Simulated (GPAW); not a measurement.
Records of electronic-structure calculations.

### Ti K-edge XANES of Ti on a Zr site in ZrSi2

The cell holds 24 atoms: 1 Ti, 7 Zr and 16 Si. Its edges and angles: a = 7.412 Å, b = 7.597 Å, c = 8.226 Å, α = 83.7°, β = 116.8°, γ = 104.1°. It derives from ZrSi2. Ti on a Zr site, neutral, in a 24-site supercell of ZrSi2, atoms relaxed.

```
method                                          : X-ray absorption from dipole matrix elements to empty bands, plane-wave PAW PBE (and 2 further levels or steps)
program                                         : GPAW 26.7.0
settings of one run                             : absorber element Ti, edge K, core hole XCH, cutoff 400 eV, 3×2×3 k-mesh, smearing width 0.1 eV, charge keyword -1 e, hole distance 7.412 Å, k mesh spectrum 3×3×3, empty bands 227, core width tabulated 0.94 eV
cost                                            : 7 runs, 15 min in all on 4 MPI ranks of Intel Xeon 6975P-C (Granite Rapids), shared host (the runs of this entry)
notes                                           : The database entry behind the starting cell differs from later determinations by our own check (a about 0.3 % long). The strongest dipole feature below the main edge lies at 2.0 eV (height 0.63); the site lacks an inversion centre, which allows local p–d mixing besides the mixing with the neighbours’ empty states; the run doesn’t separate the two. The mesh is coarse (0.32 Å⁻¹ between points), so small maxima may be mesh ripples.
absorber and edge                               : Ti K, atom 1 of the ground-state input (counted from 1)
surroundings                                    : 8 Si at 2.66 to 2.76 Å and 2 Si at 2.97 to 2.98 Å (10-fold; the defect atom itself)
highest intensity below 24 eV                   : 19.6 eV above the zero, height 1.55
photon energy of the zero, with the added terms : 4960.9 eV (raw 4983.7 eV; uncertain by a few eV)
```

The Ti K edge of atom 1, with 8 Si at 2.66 to 2.76 Å and 2 Si at 2.97 to 2.98 Å (10-fold; the defect atom itself), has its highest intensity of the first 24 eV at 19.6 eV above the zero, near 4980 eV in photon energy (uncertain by a few eV), 1.5 times the mean level of the first 20 eV (Gaussian full width 0.94 eV up to 4 eV, rising linearly to 3.5 eV at 25 eV). The Si K spectra of the 2 sites differ in shape by up to 5 % r.m.s. after the best shift, and their zeros spread over 0.12 eV.

[Logs are printed without paths, hosts, clocks, repeated set-up lines and the standing remarks that a program may print on its own settings, such as how far it seeks lower states.]

[Hosts, paths, dates, database ids (printed as entryN), source tags and the programs' standing remarks are cut or masked in the printed files.]

[Lists of maxima count a maximum above −3 eV only where it reaches 4 % of the highest in the window and stands out from its surroundings by 2 % of it (1.5 % where it reaches 55 %); shoulders and weaker maxima are passed over, and of the rest the first, up to two pre-edge ones and the few strongest are named.]
